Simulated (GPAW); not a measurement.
# Bands by layer and vacuum level of bilayer BN, part 3 of 3

How far below the vacuum do the levels of bilayer BN lie, and where along the normal do they sit?

GPAW 26.7.0; DFT, PBEsol, PAW datasets of GPAW, plane waves, scalar-relativistic.

So far, gap on the k-mesh (eV): step 3 (relaxation) 4.44.

**4. Bands by layer**

The main run: bands along the zone's path, each state's share in the top and middle regions, the DOS and the planar potential.

File run.py:

```python
import json
import numpy as np
from ase import Atoms
from ase.parallel import paropen
from gpaw import GPAW, PW, FermiDirac, Mixer, MixerDif, setup_paths

setup_paths.insert(0, '.')
atoms = Atoms(['N', 'B', 'N', 'B'],
              cell=[[2.49824, 0.0, 0.0], [-1.24912, 2.163539, 0.0], [0.0, 0.0, 18.31785]],
              scaled_positions=[[0.333394, 0.666607, 0.593848], [0.666747, 0.333286, 0.593673], [0.666606, 0.333393, 0.406152], [0.333253, 0.666714, 0.406327]],
              pbc=(True, True, True))
params = dict(mode=PW(500),
              xc='PBEsol',
              kpts={'size': (12, 12, 1), 'gamma': True},
              occupations=FermiDirac(0.02),
              nbands=-8,
              maxiter=200,
              txt='gs.txt',
              mixer=Mixer(0.05, 8, 80))
atoms.calc = calc = GPAW(**params)
atoms.get_potential_energy()
ef = calc.get_fermi_level()
nk, ns = len(calc.get_ibz_k_points()), calc.get_number_of_spins()
out = dict(free=atoms.get_potential_energy(force_consistent=True), ef=ef, nel=calc.get_number_of_electrons(), cell=atoms.cell[:], frac=atoms.get_scaled_positions(wrap=False),
           eig=[[calc.get_eigenvalues(k, s) for k in range(nk)] for s in range(ns)], forces=atoms.get_forces(apply_constraint=False))
out['v'] = calc.get_electrostatic_potential().mean(axis=(0, 1))
out['site_potential'] = calc.get_atomic_electrostatic_potentials()
dos = calc.dos(shift_fermi_level=False)
e = ef + np.arange(-30, 12, 0.05)
out['e'], out['dos'] = e - ef, dos.raw_dos(e, width=0.12)
kpts = [[0.333333, 0.333333, 0.0], [0.316667, 0.316667, 0.0], [0.3, 0.3, 0.0], [0.283333, 0.283333, 0.0], ..., [0.35, 0.3, 0.0]]  # list cut here
bands = calc.fixed_density(kpts=kpts, symmetry='off', txt='bands.txt', convergence={'bands': -2})
out['band_e'] = [[bands.get_eigenvalues(k, s) for k in range(len(kpts))] for s in range(ns)]
bands.write('bands.gpw', mode='all')
with paropen('out.json', 'w') as f:
    json.dump(out, f, default=lambda a: a.tolist())
```

Launch:

```
gpaw-setup -f PBEsol N > setup.log
gpaw-setup -f PBEsol B > setup.log
OMP_NUM_THREADS=1 mpirun -n 4 gpaw python run.py > run.log
```

Numbers of over 12 decimals in the logs are rounded to 6 here.

Log:

```text
__  _  _
 | _ |_)|_||  |
 |__||  | ||/\| - 26.7.0

units:  Angstrom and eV
cores:  4
OpenMP: True

Versions:

Paths:

Git-hashes:

OMP_NUM_THREADS: 1

Environment variables:
  GPAW_CPUPY:          False
  GPAW_DEBUG:          False
  GPAW_MPI_BACKEND:    cgpaw
  GPAW_MPI_OPTIONS:    None
  GPAW_NO_C_EXTENSION: False
  GPAW_NO_GPU_MPI:     False
  GPAW_TRACE:          False
  GPAW_USE_GPUS:       False

Input parameters:
  mode=PW(ecut=500.0),
  kpts=MonkhorstPack(size=(12, 12, 1), gamma=True),
  maxiter=200,
  mixer=Pulay(name='pulay', nmaxold=8, beta=0.05, weight=80, sigma=0.015, g_ss=None),
  nbands=-8,
  occupations=Occupations(name='fermi-dirac', width=0.02, fixmagmom=False),
  xc=XC(name='PBEsol')

Diagonalizing LCAO Hamiltonian
Converting LCAO to pw mode

        N B

        B N

Atoms  # Å, Bohr magnetons
|   | symbol |         x |        y |         z |    initial magnetic moments |
|---|--------|-----------|----------|-----------|-----------------------------|
| 0 |      N |  0.000226 | 1.442230 | 10.878019 | ( 0.0000,  0.0000,  0.0000) |
| 1 |      B |  1.249380 | 0.721077 | 10.874813 | ( 0.0000,  0.0000,  0.0000) |
| 2 |      N |  1.248894 | 0.721309 |  7.439831 | ( 0.0000,  0.0000,  0.0000) |
| 3 |      B | -0.000260 | 1.442462 |  7.443037 | ( 0.0000,  0.0000,  0.0000) |

Unit cell  # Å
| periodic |         x |        y |         z |   lengths |     angles |
|----------|-----------|----------|-----------|-----------|------------|
|      yes |  2.498240 | 0.000000 |  0.000000 |  2.498240 |  90.000000 |
|      yes | -1.249120 | 2.163539 |  0.000000 |  2.498240 |  90.000000 |
|      yes |  0.000000 | 0.000000 | 18.317850 | 18.317850 | 120.000003 |

Number of symmetries: 2
Symmetry operations  # r_c * U_cc + t_c -> r_c
|   | kind |            matrix            |
|---|------|------------------------------|
| 0 |  E   |  1, 0, 0,  0, 1, 0,  0, 0, 1 |
| 1 |  i   | -1, 0, 0,  0,-1, 0,  0, 0,-1 |

BZ-sampling:
  Number of BZ points: 144
  Number of IBZ points: 74

  Monkhorst-Pack size: [12, 12, 1]
  Monkhorst-Pack shift: [0.041667, 0.041667, 0.0]

K-points  # in reciprocal-cell coordinates
|     |                                coordinates |     weight |
|-----|--------------------------------------------|------------|
|   0 | ( -0.00000000,  -0.00000000,   0.00000000) | 0.00694444 |
|   1 | ( -0.00000000,   0.08333333,   0.00000000) | 0.01388889 |
|   2 | ( -0.00000000,   0.16666667,   0.00000000) | 0.01388889 |
|   3 | ( -0.00000000,   0.25000000,   0.00000000) | 0.01388889 |
|   4 | ( -0.00000000,   0.33333333,   0.00000000) | 0.01388889 |
|   5 | ( -0.00000000,   0.41666667,   0.00000000) | 0.01388889 |
|   6 | ( -0.00000000,   0.50000000,   0.00000000) | 0.00694444 |
|   7 | (  0.08333333,  -0.41666667,   0.00000000) | 0.01388889 |
|   8 | (  0.08333333,  -0.33333333,   0.00000000) | 0.01388889 |
|   9 | (  0.08333333,  -0.25000000,   0.00000000) | 0.01388889 |
| ... |                                            |            |
|  73 | (  0.50000000,   0.50000000,   0.00000000) | 0.00694444 |

Plane wave coefficients: 2555
Cutoff: 500.0 eV

Spin-components: 1 (collinear spins)
Bands:           16
Projectors:      20
Spin-degeneracy: 2
Datatype:        complex128

  Storage: CPU
  Wave functions: 47_757_824 bytes (11_939_456 per core)
  Projectors: 68_651_872 bytes (17_162_968 per core)

Parallelization:
  kpt:    4
  domain: 1
  band:   1

Density:
  Valence electrons: 16.0
  Components: 1
  Grid points: [14 14 96]
  Charge: 0.0  # |e|

Potential:
  Grid points: [14 14 96]

species:
  N:
    name:    Nitrogen
    Z:       7.0
    valence: 5
    core:    2
    charge:  0.0  # [|e|]
    compensation charges:
      type: gauss
      rc: 0.18  # [Å]
      lmax: 2
    cutoffs:
      filter: 1.11  # [Å]
      core: 0.96  # [Å]
    projectors
    | kind |    occ | energy [eV] | rcut [Å] |
    |------|--------|-------------|----------|
    |   2s |  2.000 |     -18.455 |    0.603 |
    |   2p |  3.000 |      -7.035 |    0.529 |
    |    s |        |       8.756 |    0.603 |
    |    p |        |      20.177 |    0.529 |
    |    d |        |       0.000 |    0.577 |

    Using partial waves for N as LCAO basis

  B:
    name:    Boron
    Z:       5.0
    valence: 3
    core:    2
    charge:  0.0  # [|e|]
    compensation charges:
      type: gauss
      rc: 0.20  # [Å]
      lmax: 2
    cutoffs:
      filter: 1.14  # [Å]
      core: 1.42  # [Å]
    projectors
    | kind |    occ | energy [eV] | rcut [Å] |
    |------|--------|-------------|----------|
    |   2s |  2.000 |      -9.361 |    0.635 |
    |   2p |  1.000 |      -3.555 |    0.635 |
    |    s |        |      17.850 |    0.635 |
    |    p |        |      23.657 |    0.635 |
    |    d |        |       0.000 |    0.635 |

    Using partial waves for B as LCAO basis

Reference energy: -4283.654871  # eV

eigensolver:
  PPCG
  Converge bands: occupied
  niter=2

density mixing:
  Pulay-Mixer
  Linear mixing parameters: 0.05
  Old densities: 8
  Fourier metric: weight=80, sigma=0.015

occupation numbers:
  Fermi-Dirac:
    width: 0.0200  # eV

poisson solver:
  ecut: 4000.0  # eV

xc functional:
  name: PBEsol with 2 nearest neighbor stencil

Initialization done in: 1.713 s

convergence criteria:
- Maximum [total energy] change in last 3 cyles: 0.0005 eV / valence electron
- Maximum integral of absolute [dens]ity change: 0.0001 electrons / valence electron
- Maximum integral of absolute [eigenst]ate change: 4e-08 eV^2 / valence electron
maximum number of iterations: 200

SCF iterations
|iter     |     time |      energy | eigst |  dens |
|---------|----------|-------------|-------|-------|
|iter:   1|       0s |  -38.489246 | +0.47 |       |
|iter:   2|       0s |  -37.927919 | -1.05 | -0.66 |
|iter:   3|       0s |  -35.681885 | -0.62 | -0.70 |
|iter:   4|       1s |  -35.668964 | -2.41 | -1.17 |
|iter:   5|       1s |  -35.511110 | -1.46 | -1.17 |
|iter:   6|       1s |  -35.493843 | -2.82 | -1.85 |
|iter:   7|       2s |  -35.498652 | -3.26 | -1.85 |
|iter:   8|       2s |  -35.495328c| -3.21 | -2.18 |
|iter:   9|       2s |  -35.495371c| -4.90 | -3.14 |
|iter:  10|       3s |  -35.495355c| -5.98 | -3.06 |
|iter:  11|       3s |  -35.495351c| -5.79 | -3.24 |
|iter:  12|       3s |  -35.495345c| -5.63 | -3.34 |
|iter:  13|       4s |  -35.495345c| -7.57c| -4.45c|

Converged in 13 steps
SCF loop duration: 4.197 s (0.323 s/step)
Energy contributions relative to reference atoms: (reference = -4283.654871)

Energy contributions:
  Kinetic:          30.275644
  Coulomb:         -29.470918
  Zero:             -0.138605
  External:          0.000000
  Xc:              -36.161466
  Entropy:          -0.000000
  Spinorbit:         0.000000
  ----------------------------
  Free energy:     -35.495345
  Extrapolated:    -35.495345

dipole moment: (0.000001, 0.000002, 0.000018)  # |e|*Ang

Fermi level: -1.568
Eigenvalues  # (at kpt = [-0.000, -0.000, 0.000])
| band index |      eig [eV] | occ [0-2] |
|------------|---------------|-----------|
|          0 |       -20.128 |     2.000 |
|          1 |       -20.013 |     2.000 |
|          2 |        -8.100 |     2.000 |
|          3 |        -7.179 |     2.000 |
|          4 |        -3.605 |     2.000 |
|          5 |        -3.604 |     2.000 |
|          6 |        -3.588 |     2.000 |
|          7 |        -3.587 |     2.000 |
|          8 |         2.479 |     0.000 |
|          9 |         3.110 |     0.000 |
|         10 |         3.636 |     0.000 |
|         11 |         5.142 |     0.000 |
|         12 |         5.244 |     0.000 |
|         13 |         7.428 |     0.000 |
|         14 |         8.407 |     0.000 |
|         15 |         9.272 |     0.000 |

Gap: 4.438 eV
Transition (v -> c):
  (s=0, k=52, n=7, [0.33, 0.33, 0.00]) -> (s=0, k=67, n=8, [0.50, -0.00, 0.00])
Direct/indirect transitions are different
Direct gap: 4.661 eV
Transition at: (s=0, k=52, n=7, [0.33, 0.33, 0.00])

Forces  # eV/Ang
|        x |        y |        z |
|----------|----------|----------|
|  0.00170 |  0.00120 | -0.02429 |  # N    0
| -0.00145 | -0.00141 |  0.02220 |  # B    1
| -0.00170 | -0.00120 |  0.02429 |  # N    2
|  0.00145 |  0.00141 | -0.02220 |  # B    3

Force computation time: 0.042  # s
```

Wall time 11 s (4 MPI ranks of AMD EPYC 9R45, shared host); 45 s of CPU time.

Numbers from this step:

```
Fermi energy                     : -1.568 eV
ionisation potential, upper face : 5.903 eV
ionisation potential, lower face : 5.903 eV
gap on the path                  : 4.417 eV
```

A(k,E), total over k along the path and E. Zero: valence-band maximum.

Ten even steps from '0' (0.0 eV⁻¹) to '9' (6.0 eV⁻¹), each cell a mean:
```
000210002222222221001100000000
001300000222222210000210000000
243000000022222000000122222332
100000000000000000000002222212
000000000000000000000000000000
000000000000000000000000000000
000000000000000000000000000000
000000000000000000000000000000
000000000000000000000000000000
000000000000000000000000000000
430000000000000000000000000134
022000000000000000000012233310
001200000006971000000132210000
000121000373037400002200000000
000011003320001342022100000000
000002243300000222620000000000
000000544000000032254200000000
000002252200000224100245400000
000032122112221022100000031000
000120200222122200300000003000
003302000000000000020000000400
042032000000000000020000000030
```
Columns: k along the path (Å⁻¹) from 0 to 3.97; rows upwards: E (eV) from -6.96 to 6.44.

A(k,E), top over k along the path and E. Zero: valence-band maximum.

Ten even steps from '0' (0.0 eV⁻¹) to '9' (3.0 eV⁻¹), each cell a mean:
```
000110002100000111001100000000
001200000221111110000210000000
232000000011111000000022222222
100000000000000000000001211111
000000000000000000000000000000
000000000000000000000000000000
000000000000000000000000000000
000000000000000000000000000000
000000000000000000000000000000
000000000000000000000000000000
430000000000000000000000000134
022000000000000000000002223200
001200000006971000000132210000
000021000373037400001200000000
000011003320001342022000000000
000002233300000222620000000000
000000544000000032154200000000
000002242200000224000245400000
000032122012221012100000031000
000120200121112100300000003000
003302000000000000020000000400
042032000000000000020000000030
```
Columns: k along the path (Å⁻¹) from 0 to 3.97; rows upwards: E (eV) from -6.96 to 6.44.

A(k,E), middle over k along the path and E. Zero: valence-band maximum.

Values in eV⁻¹, 12 rows by 16 columns, each cell a mean:
```
0.00 0.12 0.07 0.01 0.12 0.10 0.09 0.09 0.13 0.07 0.03 0.13 0.01 0.01 0.01 0.00
0.22 0.11 0.00 0.00 0.00 0.11 0.14 0.13 0.04 0.00 0.00 0.10 0.23 0.25 0.24 0.22
0.01 0.00 0.00 0.00 0.00 0.00 0.00 0.00 0.00 0.00 0.00 0.00 0.01 0.01 0.01 0.01
0.00 0.00 0.00 0.00 0.00 0.00 0.00 0.00 0.00 0.00 0.00 0.00 0.00 0.00 0.00 0.00
0.00 0.00 0.00 0.00 0.00 0.00 0.00 0.00 0.00 0.00 0.00 0.00 0.00 0.00 0.00 0.00
0.10 0.01 0.00 0.00 0.00 0.00 0.00 0.00 0.00 0.00 0.00 0.00 0.00 0.00 0.03 0.11
0.04 0.10 0.01 0.00 0.00 0.00 0.02 0.01 0.00 0.00 0.00 0.04 0.14 0.14 0.11 0.02
0.00 0.04 0.11 0.01 0.01 0.02 0.01 0.02 0.01 0.00 0.04 0.13 0.01 0.00 0.00 0.00
0.00 0.00 0.06 0.11 0.03 0.01 0.00 0.00 0.02 0.06 0.15 0.01 0.00 0.00 0.00 0.00
0.00 0.00 0.01 0.10 0.13 0.05 0.02 0.03 0.08 0.15 0.02 0.02 0.02 0.01 0.00 0.00
0.00 0.01 0.02 0.02 0.09 0.16 0.18 0.18 0.13 0.03 0.01 0.00 0.00 0.01 0.01 0.00
0.02 0.02 0.02 0.01 0.00 0.01 0.02 0.01 0.00 0.00 0.02 0.00 0.00 0.00 0.02 0.02
```
Columns: k along the path (Å⁻¹) from 0 to 3.97; rows upwards: E (eV) from -6.96 to 6.44.

Peaks of A(k,E) at the labelled points: for each region the eleven nearest the zero at most, each over 6 % of that point's highest, and the highest may be left out; weight and spread sum the levels within three half widths or 0.3 eV, so near peaks share levels. Peaks of the spectral function:

| point | weight on | E (eV) | A (1/eV) | weight near the peak | rms spread of levels (eV) |
| --- | --- | --- | --- | --- | --- |
| K | total | 0 | 12.65 | 2 | 0 |
| K | total | 4.66 | 12.7 | 2 | 0 |
| K | top | 0 | 5.823 | 0.921 | 0 |
| K | top | 4.66 | 5.483 | 0.864 | 0 |
| K | middle | 0 | 1.004 | 0.159 | 0 |
| K | middle | 4.66 | 1.731 | 0.273 | 0 |
| Γ | total | -5.8 | 6.195 | 1 | 0 |
| Γ | total | -4.88 | 6.157 | 1 | 0 |
| Γ | total | -1.28 | 24.26 | 4 | 0.009 |
| Γ | total | 4.78 | 6.289 | 1 | 0 |
| Γ | total | 5.42 | 6.461 | 1 | 0 |
| Γ | total | 5.94 | 6.376 | 1 | 0 |
| Γ | top | -5.8 | 2.544 | 0.41 | 0 |
| Γ | top | -4.88 | 2.847 | 0.463 | 0 |
| Γ | top | -1.28 | 12.05 | 1.987 | 0.009 |
| Γ | top | 4.78 | 2.252 | 0.358 | 0 |
| Γ | top | 5.42 | 2.54 | 0.396 | 0 |
| Γ | middle | -5.8 | 1.107 | 0.179 | 0 |
| Γ | middle | -4.88 | 0.462 | 0.075 | 0 |
| Γ | middle | -1.28 | 0.154 | 0.025 | 0.008 |
| Γ | middle | 4.78 | 1.078 | 0.173 | 0 |
| Γ | middle | 5.42 | 0.07 | 0.009 | 0 |
| Γ | middle | 5.94 | 0.533 | 0.084 | 0 |
| M | total | -4.14 | 12.12 | 2 | 0.008 |
| M | total | -1.14 | 6.453 | 1 | 0 |
| M | total | -0.7 | 6.267 | 1 | 0 |
| M | total | 4.44 | 6.308 | 1 | 0 |
| M | total | 5.06 | 6.382 | 1 | 0 |
| M | top | -4.14 | 6.007 | 0.991 | 0.008 |
| M | top | -1.14 | 2.857 | 0.442 | 0 |
| M | top | -0.7 | 2.925 | 0.467 | 0 |
| M | top | 4.44 | 2.536 | 0.402 | 0 |
| M | top | 5.06 | 2.825 | 0.443 | 0 |
| M | middle | -4.14 | 0.106 | 0.017 | 0.008 |
| M | middle | -1.14 | 0.739 | 0.115 | 0 |
| M | middle | -0.7 | 0.417 | 0.066 | 0 |
| M | middle | 4.44 | 1.236 | 0.197 | 0 |
| M | middle | 5.06 | 0.733 | 0.114 | 0 |

From the valence-band maximum. Planar mean, electrostatic potential against z:

| z (Å) | planar mean, electrostatic potential (eV) |
| --- | --- |
| 0.0 | 5.90 |
| 0.5 | 5.90 |
| 1.0 | 5.90 |
| 1.5 | 5.90 |
| 2.0 | 5.90 |
| 2.5 | 5.90 |
| 3.0 | 5.90 |
| 3.5 | 5.90 |
| 4.0 | 5.90 |
| 4.5 | 5.90 |
| 5.0 | 5.88 |
| 5.5 | 5.81 |
| 6.0 | 5.41 |
| 6.5 | 3.17 |
| 7.0 | -8.70 |
| 7.5 | -31.1 |
| 8.0 | -4.04 |
| 8.5 | 4.06 |
| 9.0 | 5.49 |
| 9.5 | 5.24 |
| 10.0 | 2.47 |
| 10.5 | -11.9 |
| 11.0 | -28.4 |
| 11.5 | -2.14 |
| 12.0 | 4.43 |
| 12.5 | 5.64 |
| 13.0 | 5.85 |
| 13.5 | 5.89 |
| 14.0 | 5.90 |
| 14.5 | 5.90 |
| 15.0 | 5.90 |
| 15.5 | 5.90 |
| 16.0 | 5.90 |
| 16.5 | 5.90 |
| 17.0 | 5.90 |
| 17.5 | 5.90 |
| 18.0 | 5.90 |

The DOS has structure finer than the step of the table below, so its rows give means over 1 eV, whole bins alone (the curve runs from -19.1 to 7.94 eV). Peaks (eV: height): -14.8: 3.40, -8.2: 2.89, -4.3: 3.49, -3.7: 3.31, -2.9: 3.18, 6.8: 2.36, 7.5: 2.77.

The DOS by E, zero at the valence-band maximum; means over each step:

```
E (eV)  DOS (states/eV/cell)
   -18                 0.192
   -17                 0.804
   -16                 0.855
   -15                  1.60
   -14                 0.550
   -13                     0
   -12                     0
   -11                     0
   -10                     0
    -9                 0.561
    -8                  1.36
    -7                 0.762
    -6                 0.954
    -5                  1.53
    -4                  2.30
    -3                  1.52
    -2                  1.36
    -1                  1.27
     0                 0.386
     1                     0
     2                     0
     3                     0
     4                0.0586
     5                  1.35
     6                  1.30
     7                  1.35
```

Electrostatic potential energy averaged over the atom's compensation charge by atom:

| atom | electrostatic potential energy averaged over the atom's compensation charge (eV) |
| --- | --- |
| N1 | -184 |
| B2 | -116 |
| N3 | -184 |
| B4 | -116 |

States with weight above 0.08 nearest the zero at K of the zone, within the window kept, -7.1 to 6.7 eV (levels that the program groups as degenerate share a row):

| E (eV) | weight, total | weight, top | weight, middle |
| --- | --- | --- | --- |
| -7.15 | 2.00 | 0.97 | 0.05 |
| 0.00 | 2.00 | 0.92 | 0.16 |
| 4.66 | 2.00 | 0.86 | 0.27 |

States with weight above 0.08 nearest the zero at Γ of the zone, within the window kept, -7.1 to 6.7 eV (levels that the program groups as degenerate share a row):

```csv
E (eV),"weight, total","weight, top","weight, middle"
-5.79,1.00,0.41,0.18
-4.87,1.00,0.46,0.07
-1.29,1.00,0.50,0.01
-1.29,1.00,0.50,0.01
-1.28,1.00,0.50,0.01
-1.27,1.00,0.50,0.01
4.79,1.00,0.36,0.17
5.42,1.00,0.40,0.01
5.95,1.00,0.06,0.08
```

States with weight above 0.08 nearest the zero at M of the zone, within the window kept, -7.1 to 6.7 eV (levels that the program groups as degenerate share a row):

```
E (eV)  weight, total  weight, top  weight, middle
 -4.13           1.00         0.49            0.01
 -4.12           1.00         0.50            0.01
 -1.14           1.00         0.44            0.12
 -0.70           1.00         0.47            0.07
  4.44           1.00         0.40            0.20
  5.06           1.00         0.44            0.11
```

The largest force component on a free atom is 0.024 eV/Å, so the atoms are at rest for these settings too.

**5. Summary of results**

```yaml
ionisation_potential: 5.90 eV
electron_affinity_kohn_sham: 1.49 eV
```

**Reading.** The valence top of bilayer BN lies 5.90 eV below the vacuum and the lowest empty level 1.49 eV. The gap on the path is indirect, from a point between K and Γ to M. The scalar-relativistic gap is 0.30 eV wider than in the crystal as given, the usual direction, since the bands that disperse along the stacking narrow in few sheets; relaxation of the sheet may add to it. The in-plane lattice is the parent's, not this functional's own, and band edges are sensitive to such strain. Where the k-mesh misses a band edge that the path finds, ionisation potential and affinity are moved to the path's edges (step: bands). The affinity uses the Kohn–Sham gap, which is too small, so the true affinity is lower and the true ionisation potential usually higher.

[Logs are printed without paths, hosts, clocks, repeated set-up lines and the standing remarks that a program may print on its own settings, such as how far it seeks lower states.]

[Hosts, paths, dates, database ids (printed as entryN), source tags and the programs' standing remarks are cut or masked in the printed files.]

[Maps of the electrostatic potential energy from the unnamed code leave out the sawtooth potential of an applied field or a dipole correction, so their vacuum need not be flat; work functions include it.]
